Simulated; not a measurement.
**Formation energy and levels of the vacancy V_O (site 1) in HfO2 (P2_1/c)**

Charge states of V_O (site 1) in HfO2 (P2_1/c), set against the band edges. Model: a cell of 24 host atoms with 1 O taken out.

Calculated with an electronic-structure code; place-levels on r2SCAN runs: charge-transition levels and formation energies with image-charge correction and potential alignment at the atomic sites; PAW set soft_1.

### 1. The structure

The cell holds 23 atoms: 8 Hf and 15 O. Its edges and angles: a = 7.409 Å, b = 6.731 Å, c = 7.281 Å, α = 63.7°, β = 65.5°, γ = 61.8°. It derives from HfO2 (space group P2_1/c). Nearest the centre at fractional (0.530, 0.626, 0.304): Hf6 at 2.04 Å, Hf7 at 2.05 Å, Hf4 at 2.14 Å, O10 at 2.53 Å, O22 at 2.57 Å, O20 at 2.79 Å, O21 at 2.79 Å, O17 at 2.83 Å.

The host's dielectric constants go in as inputs: principal values (4.69, 5.07, 5.10) for the electrons alone, principal values (14.94, 18.84, 20.97) with the ions, from a response run on this crystal (DFPT, PBEsol) at that run's own cell.

The cell's shortest repeat is 6.7 Å.

### 2. Charge states

A transition level is the Fermi level at which two charge states cost the same, so each charge needs its own total energy, at its own relaxed structure.

Each atom starts 0.05 Å or so off its site in a random direction. Forces are taken at one point at (¼, ¼, ¼). The cell holds 1 electron more than the neutral one, with a uniform background that keeps it neutral on the whole. The electron count is odd, so at least one spin is unpaired; this run locks the moment at 1 μB.

The sampling was tested on the host first: at the k-points planned (1x1x1 shifted 0.25 0.25 0.25) its energy lies 0.009 eV an atom from the dense-mesh value, under the bound of 0.02 eV set for this test; that bounds the host's error, not the defect's.

One of the inputs; charge, spin and start change from state to state.

The input, qm1_M1.relax/input.yaml:

```yaml
crystal:
  lattice:
    - [-0.87521973, 5.18131446, 5.22383692]
    - [4.23950636, 0.0, 5.22822711]
    - [5.1147261, 5.18131446, 0.00439019]
  atoms:
    - { symbol: Hf, position: [0.44512839, 0.26313306, 0.01304429] }
    - { symbol: Hf, position: [0.94512839, 0.76313306, 0.51304429] }
    - { symbol: Hf, position: [0.01304429, 0.77869425, 0.94512839] }
    - { symbol: Hf, position: [0.51304429, 0.27869425, 0.44512839] }
    - { symbol: Hf, position: [0.05487161, 0.23686694, 0.48695571] }
    - { symbol: Hf, position: [0.55487161, 0.73686694, 0.98695571] }
    - { symbol: Hf, position: [0.48695571, 0.72130575, 0.55487161] }
    - { symbol: Hf, position: [0.98695571, 0.22130575, 0.05487161] }
    - { symbol: O, position: [0.13639828, 0.84202371, 0.60597331] }
    - { symbol: O, position: [0.63639828, 0.34202371, 0.10597331] }
    - { symbol: O, position: [0.10597331, 0.41560471, 0.13639828] }
    - { symbol: O, position: [0.60597331, 0.91560471, 0.63639828] }
    - { symbol: O, position: [0.36360172, 0.65797629, 0.89402669] }
    - { symbol: O, position: [0.86360172, 0.15797629, 0.39402669] }
    - { symbol: O, position: [0.39402669, 0.08439529, 0.36360172] }
    - { symbol: O, position: [0.89402669, 0.58439529, 0.86360172] }
    - { symbol: O, position: [0.30389799, 0.04036516, 0.0295775] }
    - { symbol: O, position: [0.80389799, 0.54036516, 0.5295775] }
    - { symbol: O, position: [0.0295775, 0.12615934, 0.80389799] }
    - { symbol: O, position: [0.19610201, 0.45963484, 0.4704225] }
    - { symbol: O, position: [0.69610201, 0.95963484, 0.9704225] }
    - { symbol: O, position: [0.4704225, 0.37384066, 0.69610201] }
    - { symbol: O, position: [0.9704225, 0.87384066, 0.19610201] }
  host:
    repeats: [1, 1, 1]
    atoms:
      - { symbol: Hf, position: [0.44512839, 0.26313306, 0.01304429] }
      - { symbol: Hf, position: [0.94512839, 0.76313306, 0.51304429] }
      # ... 22 more atoms of the perfect host
total_charge: -1
basis:
  ecutwfc: 500
  xc_grid: 2
hamiltonian:
  xc: r2scan
  pseudopotentials: { kind: paw, paw: { folder: soft_1 } }
kpoints:
  mp_grid: { grid: [1, 1, 1], shift: [0.25, 0.25, 0.25] }
magnetization:
  spin_polarized: true
  initial_magnetization: 1
  spin_locking: { lock_magnetization: hard }
scf:
  occupations: { method: fixed }
  max_iter: 100
output:
  forces: true
  charged_corrections:
    epsilon: [[5.04, 0.0, 0.14], [0.0, 5.07, 0.0], [0.14, 0.0, 4.75]]
    static_epsilon: [[20.65, 0.0, 1.35], [0.0, 18.84, 0.0], [1.35, 0.0, 15.26]]
    defect_position: [0.529578, 0.626159, 0.303898]
relax:
  f_tol: 0.02
  max_steps: 80
  random_displacement: { amplitude: 0.05, seed: 1021 }
checkpoint:
  write: "../qm1_M1.relax.run"
  compress: false
  write_wavefunctions: true
  write_every: 100000
```

The run is started by

```sh
> dft run input.yaml --threads 4 --pin off --max-ram 7536MiB --backend cpu --events-out ev --progress --plain --runs-dir out
```

The relaxed structure is kept and the sampling changed to a 2×2×2 shifted mesh.

The run of this state that the levels use, under r2SCAN:

The input, qm1_M1.point/input.yaml:

```yaml
crystal:
  checkpoint: "../qm1_M1.relax.run"
  host: checkpoint
total_charge: -1
basis:
  ecutwfc: 500
  xc_grid: 2
hamiltonian:
  xc: r2scan
  pseudopotentials: { kind: paw, paw: { folder: soft_1 } }
kpoints:
  mp_grid: { grid: [2, 2, 2], shift: [0.5, 0.5, 0.5] }
magnetization:
  spin_polarized: true
  initial_magnetization: 1
  spin_locking: { lock_magnetization: hard }
scf:
  occupations: { method: fermi_dirac, width: 0.01 }
  max_iter: 100
output:
  forces: true
  eigenvalues: true
  charged_corrections:
    epsilon: [[5.04, 0.0, 0.14], [0.0, 5.07, 0.0], [0.14, 0.0, 4.75]]
    static_epsilon: [[20.65, 0.0, 1.35], [0.0, 18.84, 0.0], [1.35, 0.0, 15.26]]
    defect_position: [0.529578, 0.626159, 0.303898]
  eigenstates: { localisation: true }
  populations: true
  efg: {}
checkpoint:
  read: "../qm1_M1.relax.run"
  write: "../qm1_M1.point.run"
  compress: false
  write_wavefunctions: false
  write_every: 100000
```

Relaxations under r2SCAN at one point at (¼, ¼, ¼); times on 4 threads of Arm Neoverse V2, shared host:

| charge | moment (μB) | occupations | outcome | steps | largest displacement against the far atoms (Å) | time |
| --- | --- | --- | --- | --- | --- | --- |
| −1 | 1 | fixed | converged | 9 | 0.14 | 98 s |
| 0 | 0 | fixed | converged | 6 | 0.13 | 32 s |
| +1 | 1 | fixed | converged | 6 | 0.17 | 61 s |
| +2 | 0 | fixed | converged | 6 | 0.38 | 30 s |

Single points under r2SCAN at a 2×2×2 shifted mesh; times on 4 threads of Arm Neoverse V2, shared host:

| charge | moment (μB) | occupations | outcome | time |
| --- | --- | --- | --- | --- |
| −1 | 1 | fermi-dirac | converged | 52 s |
| 0 | 0 | fermi-dirac | converged | 20 s |
| +1 | 1 | fermi-dirac | converged | 54 s |
| +2 | 0 | fermi-dirac | converged | 20 s |

Distances (Å) from the ideal centre to the nearest atoms after relaxation with r2SCAN:

| charge | moment (μB) | 1. | 2. | 3. | 4. | 5. | 6. |
| --- | --- | --- | --- | --- | --- | --- | --- |
| −1 | 1 | Hf 1.97 | Hf 2.06 | Hf 2.12 | O 2.50 | O 2.51 | O 2.76 |
| 0 | 0 | Hf 2.04 | Hf 2.06 | Hf 2.13 | O 2.48 | O 2.54 | O 2.73 |
| +1 | 1 | Hf 2.12 | Hf 2.12 | Hf 2.22 | O 2.38 | O 2.53 | O 2.70 |
| +2 | 0 | O 2.17 | Hf 2.18 | Hf 2.20 | Hf 2.31 | O 2.48 | O 2.67 |

### 3. Placing the levels, r2SCAN

A charged cell interacts with its images and the background, and its potential has another zero than the host's. place-levels removes the first by a point-charge model, screened by the static dielectric constant since the ions have relaxed around the charge, and the second by comparing potentials at atoms far from the defect.

The host is a run of the defect-free crystal in the same cutoffs, grids and k-points, so that basis and sampling errors cancel in part in the differences. Its band edges come from a run of the primitive cell that searches the zone for them. Chemical potentials are energies per atom of O (O2 molecule), run with the same functional and cutoff.

The input, levels.point.yaml:

```yaml
host:
  run: host.point.run
  levels_from: { run: edges.point.run }
states: [qm1_M1.point.run, q0.point.run, qp1_M1.point.run, qp2.point.run]
geometry_from:
  qm1_M1.point.run: qm1_M1.relax.run
  q0.point.run: q0.relax.run
  qp1_M1.point.run: qp1_M1.relax.run
  qp2.point.run: qp2.relax.run
  host.point.run: host.relax.run
chemical_potentials:
  O:
    energy: -565.989614
    dataset: <sha256 of the dataset>
epsilon:
  - [5.04, 0.0, 0.14]
  - [0.0, 5.07, 0.0]
  - [0.14, 0.0, 4.75]
static_epsilon:
  - [20.65, 0.0, 1.35]
  - [0.0, 18.84, 0.0]
  - [1.35, 0.0, 15.26]
vertical:
  - { from: qm1_M1.point.run, to: qm1_M1.point_neutral.run }
  - { from: qp1_M1.point.run, to: qp1_M1.point_neutral.run }
  - { from: qp2.point.run, to: qp2.point_neutral.run }
```

The run is started by

```sh
> dft place-levels levels.point.yaml -- --threads 4 --pin off --max-ram 7536MiB
```

Numbers of over 12 decimals in the logs are rounded to 6 here.

The log of the run:

```text
[... repeated set-up lines and file paths are left out, and long positions are rounded to six places ...]
(+2/+1) 2.714 eV above the valence edge, 1.947 eV under the conduction edge
(+1/0) 3.456 eV above the valence edge, 1.205 eV under the conduction edge
(0/-1) 4.636 eV above the valence edge, 0.024 eV under the conduction edge
formation energy of charge +2: +0.677 eV with the Fermi level at the valence edge
formation energy of charge +1: +3.390 eV with the Fermi level at the valence edge
formation energy of charge 0: +6.846 eV with the Fermi level at the valence edge
formation energy of charge -1: +11.483 eV with the Fermi level at the valence edge
vertical -1 to 0: no energy, since no alignment is typed
  the change from vertical[0].from (qm1_M1.point.run) to vertical[0].to (qm1_M1.point_neutral.run): by its potential at epsilon [[5.04, 0, 0.14], [0, 5.07, 0], [0.14, 0, 4.75]] it stands at 0.634 0.633 0.078, with an rms radius of about 2.3 Å (1.8 1.1 1.1 Å [...]
vertical +1 to 0: no energy, since no alignment is typed
  the change from vertical[1].from (qp1_M1.point.run) to vertical[1].to (qp1_M1.point_neutral.run): by its potential at epsilon [[5.04, 0, 0.14], [0, 5.07, 0], [0.14, 0, 4.75]] it stands at 0.538 0.620 0.322, with an rms radius of about 1.3 Å (0.3 0.8 1.0 Å [...]
vertical +2 to 0: no energy, since no alignment is typed
  the change from vertical[2].from (qp2.point.run) to vertical[2].to (qp2.point_neutral.run): by its potential at epsilon [[5.04, 0, 0.14], [0, 5.07, 0], [0.14, 0, 4.75]] it stands at 0.524 0.623 0.320, with an rms radius of about 1.7 Å (0.6 1.0 1.2 Å across [...]
  edges by r2scan of host.levels_from (edges.point.run), its mesh sampled to repeats of 30.69 Å (the valence edge +0.083 eV and the conduction edge -0.151 eV from those of the host's own run), gap 4.661 eV; the host is sampled to repeats of 14.56 Å
  the defect's cells are sampled to repeats of 14.56 Å, like sampling
  charge +2: -134475.5629 eV with its correction of -0.214 eV, at epsilon [[20.65, 0, 1.35], [0, 18.84, 0], [1.35, 0, 15.26]], aligned at sites: -0.4582 eV, mean over 10 atomic sites at or beyond 3.37 Å from the host's site at [0.5524, 0.6194, 0.3011] by the [...]
  charge +1: -134460.3171 eV with its correction of -0.216 eV, at epsilon [[20.65, 0, 1.35], [0, 18.84, 0], [1.35, 0, 15.26]], aligned at sites: -0.3912 eV, mean over 10 atomic sites at or beyond 3.37 Å from the host's site at [0.5524, 0.6194, 0.3011] by the [...]
  charge 0: +0.000 eV for its dipole among its images, +0.111 omitted
  charge -1: -134427.1604 eV with its correction of +0.399 eV, at epsilon [[20.65, 0, 1.35], [0, 18.84, 0], [1.35, 0, 15.26]], aligned at sites: -0.2229 eV, mean over 10 atomic sites at or beyond 3.37 Å from the host's site at [0.5524, 0.6194, 0.3011] by the [...]
  of states[3] (qp2.point.run): it parts from the run at its places by a charge that spreads by about 1.2 Å along one vector (1.1 Å or more is wide), by its potential at epsilon [[5.04, 0, 0.14], [0, 5.07, 0], [0.14, 0, 4.75]], taken for that of held ions [...]
  of states[2] (qp1_M1.point.run): the far atoms show a dipole or second moment of the defect's charge, for which the correction takes or leaves out 0.21 eV: further moments aren't read, and the relaxed atoms' own pattern can pass for one, so compare a larger [...]
  of states[1] (q0.point.run): the far atoms show a dipole or second moment of the defect's charge, for which the correction takes or leaves out 0.111 eV: further moments aren't read, and the relaxed atoms' own pattern can pass for one, so compare a larger [...]
  of states[0] (qm1_M1.point.run): it parts from the run at its places by a charge that spreads by about 1.8 Å along one vector (1.1 Å or more is wide), by its potential at epsilon [[5.04, 0, 0.14], [0, 5.07, 0], [0.14, 0, 4.75]], taken for that of held ions [...]
  of vertical[0].from (qm1_M1.point.run): its displacements don't fall off away from the defect: farther atoms stand 0.042 Å off the host's places. [...]
  of vertical[0].to (qm1_M1.point_neutral.run): its displacements don't fall off away from the defect: farther atoms stand 0.042 Å off the host's places. [...]
  of vertical[1].from (qp1_M1.point.run): its displacements don't fall off away from the defect: farther atoms stand 0.041 Å off the host's places. [...]
  of vertical[1].to (qp1_M1.point_neutral.run): its displacements don't fall off away from the defect: farther atoms stand 0.041 Å off the host's places. [...]
  of vertical[2].from (qp2.point.run): its displacements don't fall off away from the defect: farther atoms stand 0.062 Å off the host's places. [...]
  of vertical[2].to (qp2.point_neutral.run): its displacements don't fall off away from the defect: farther atoms stand 0.062 Å off the host's places. [...]
```

The job ended after 0.33 s (4 threads of Arm Neoverse V2, shared host).

Levels between the charges placed, in eV above the valence top:

|  | gap (eV) | (+2/+1) | (+1/0) | (0/−1) |
| --- | --- | --- | --- | --- |
| r2SCAN | 4.66 | 2.71 | 3.46 | 4.64 |

Corrections by state:

| charge | moment (μB) | image terms and alignment (eV) | band filling (eV) | ε used | over the lowest of its charge, as the program ranks them, band filling apart (eV) |
| --- | --- | --- | --- | --- | --- |
| +2 | 0.0 | -0.214 | - | principal values (14.94, 18.84, 20.97) | 0.000 |
| +1 | 1.0 | -0.216 | - | principal values (14.94, 18.84, 20.97) | 0.000 |
| 0 | 0.0 | 0.000 | - | - | 0.000 |
| −1 | 1.0 | 0.399 | - | principal values (14.94, 18.84, 20.97) | 0.000 |

The charged structures listed were also run neutral, and place-levels reads from each pair, by the potential or the spins, how wide the charge is by which they differ; that can be the carrier of either run.

| charge | rms radius (Å) | spread where it is widest against the cell (Å) | wide from (Å) | reading |
| --- | --- | --- | --- | --- |
| +2 | 1.7 | 1.18 | 1.09 | wide |
| +1 | 1.3 | 0.99 | 1.09 | narrow |
| −1 | 2.3 | 1.76 | 1.09 | wide |

The neutral runs of these pairs need not share the spin of the lowest neutral state, and very wide values only mean spread over the cell.

From the program's caveats on the states, each cut to its opening words:

- charge +2: it parts from the run at its places by a charge that spreads by about 1.2 Å along one vector (1.1 Å or more is wide), by its potential at epsilon [[5.04, 0, [...]
- charge +2: its alignment with the host at atomic sites is doubtful: the mean over the far sites moves by +0.0739 eV from their farther parts to their nearer, more than [...]
- charge +2: the far atoms show a dipole or second moment of the defect's charge, for which the correction takes or leaves out 0.523 eV: further moments aren't read, and [...]
- charge +2: its displacements don't fall off away from the defect: farther atoms stand 0.062 Å off the host's places
- charge +1 (1 μB): the far atoms show a dipole or second moment of the defect's charge, for which the correction takes or leaves out 0.21 eV: further moments aren't read, and the [...]
- charge +1 (1 μB): its displacements don't fall off away from the defect: farther atoms stand 0.041 Å off the host's places
- charge +1 (1 μB), −1 (1 μB): flagged: stability check not made
- charge 0: the far atoms show a dipole or second moment of the defect's charge, for which the correction takes or leaves out 0.111 eV: further moments aren't read, and [...]
- charge 0: its displacements don't fall off away from the defect: farther atoms stand 0.026 Å off the host's places
- charge −1 (1 μB): it parts from the run at its places by a charge that spreads by about 1.8 Å along one vector (1.1 Å or more is wide), by its potential at epsilon [[5.04, 0, [...]
- charge −1 (1 μB): the host's ions (past the first shell or, of a walk that freed a part, those that it held) aren't shown at rest: they stand up to 0.143 Å off their sites, 0.24 [...]
- charge −1 (1 μB): the far atoms show a dipole or second moment of the defect's charge, for which the correction takes or leaves out 0.058 eV: further moments aren't read, and [...]
- charge −1 (1 μB): its displacements don't fall off away from the defect: farther atoms stand 0.042 Å off the host's places

Chemical potentials of the elements' reference phases, run alike. Formation energies (elemental references), with the Fermi level at the valence top and at the conduction bottom (gap 4.66 eV):

| charge | at valence top (eV) | at conduction bottom (eV) | correction included (eV) |
| --- | --- | --- | --- |
| +2 | 0.68 | 10.00 | -0.21 |
| +1 | 3.39 | 8.05 | -0.22 |
| 0 | 6.85 | 6.85 | 0.00 |
| −1 | 11.48 | 6.82 | 0.40 |

```csv
Fermi level (eV),lowest formation energy (eV)
0.00,0.68
0.42,1.52
0.85,2.37
1.27,3.22
1.69,4.06
2.12,4.91
2.54,5.76
2.97,6.36
3.39,6.78
3.81,6.85
4.24,6.85
4.66,6.82
```

### 4. Effect of the sampling

The relaxations' own energies give the levels at their sampling, for comparison.

The input, levels.relax_mesh.yaml:

```yaml
host:
  run: host.relax.run
  levels_from: { run: edges.relax.run }
states: [qm1_M1.relax.run, q0.relax.run, qp1_M1.relax.run, qp2.relax.run]
chemical_potentials:
  O:
    energy: -565.989614
    dataset: <sha256 of the dataset>
```

The run is started by

```sh
> dft place-levels levels.relax_mesh.yaml -- --threads 4 --pin off --max-ram 7536MiB
```

The log of the run:

```text
(+2/+1) 2.640 eV above the valence edge, 2.020 eV under the conduction edge
(+1/0) 3.347 eV above the valence edge, 1.314 eV under the conduction edge
(0/-1) 4.584 eV above the valence edge, 0.077 eV under the conduction edge
formation energy of charge +2: +0.639 eV with the Fermi level at the valence edge
formation energy of charge +1: +3.279 eV with the Fermi level at the valence edge
formation energy of charge 0: +6.626 eV with the Fermi level at the valence edge
formation energy of charge -1: +11.210 eV with the Fermi level at the valence edge
  edges by r2scan of host.levels_from (edges.relax.run), its mesh sampled to repeats of 30.69 Å (the valence edge +0.083 eV and the conduction edge -0.535 eV from those of the host's own run), gap 4.661 eV; the host is sampled to repeats of 7.28 Å
[... the lines on each state left out ...]
```

It took 0.13 s on 4 threads.

Levels between neighbouring charges, in eV above the valence top:

|  | gap (eV) | (+2/+1) | (+1/0) | (0/−1) |
| --- | --- | --- | --- | --- |
| one point at (¼, ¼, ¼) | 4.66 | 2.64 | 3.35 | 4.58 |
| a 2×2×2 shifted mesh | 4.66 | 2.71 | 3.46 | 4.64 |

Going from one point at (¼, ¼, ¼) to a 2×2×2 shifted mesh moves the levels that carry no band-filling term by up to 0.11 eV and formation energies against the elements by up to 0.27 eV.

### 5. Outcome

| Quantity | Value |
| --- | --- |
| gap of the host | 4.66 eV (r2SCAN) |
| level (plus 2/plus 1) | 2.71 eV above the valence top |
| level (plus 1/0) | 3.46 eV above the valence top |
| level (0/minus 1) | 4.64 eV above the valence top |
| lowest of the charges placed, just above the valence top (0.02 eV) | +2 |
| lowest of the charges placed, just below the conduction bottom (0.02 eV) | −1 |
| lowest formation energy at mid-gap of the charges run, elemental references | 5.34 eV |

What this shows: Of the charges placed (−1, 0, +1 and +2), the lowest changes at 2.71 eV (+2/+1), 3.46 eV (+1/0) and 4.64 eV (0/−1) above the valence top, in a gap of 4.66 eV. (0/−1) lies nearer to a band edge than the share of the finite-size correction in it (0.40 eV), and that correction holds for a localised charge alone. (0/−1) lies 0.02 eV from a band edge, less than the doubt on such levels. Charges above +2 and below −1 were not placed, so these runs say nothing of levels that involve them. States placed: +2 at 0 μB; +1 at 1 μB; 0 at 0 μB; −1 at 1 μB. Other spin states or structures, where not listed, weren't placed. Going from one point at (¼, ¼, ¼) to a 2×2×2 shifted mesh moves the levels that carry no band-filling term by up to 0.11 eV and formation energies against the elements by up to 0.27 eV. The program doubts the alignment of potentials for at least one state, a sign that the cell is small. Keep in mind: the images are only 6.7 Å apart; r2SCAN makes the gap too small and tends to spread out bound carriers; where a gas molecule sets a chemical potential or the host's formation energy, its binding is uncorrected; spin–orbit coupling, which can matter with heavy atoms, is left out; force components of up to 0.33 eV/Å remain in a run at the final settings.

[Logs are printed without paths, hosts, clocks, repeated set-up lines and the standing remarks that a program may print on its own settings, such as how far it seeks lower states.]

[Hosts, paths, dates, database ids (printed as entryN), source tags and the programs' standing remarks are cut or masked in the printed files.]

[Where a table of states has a column of steps, it counts the stored structures, which are thinned; the runs took as many ionic steps or more.]

[A defect's name tells the site on which it was built; relaxed atoms can leave that site.]

[For some hosts the program warned that the k-mesh of the response run may be too coarse for force constants and the static dielectric constant; such warnings are not shown here.]
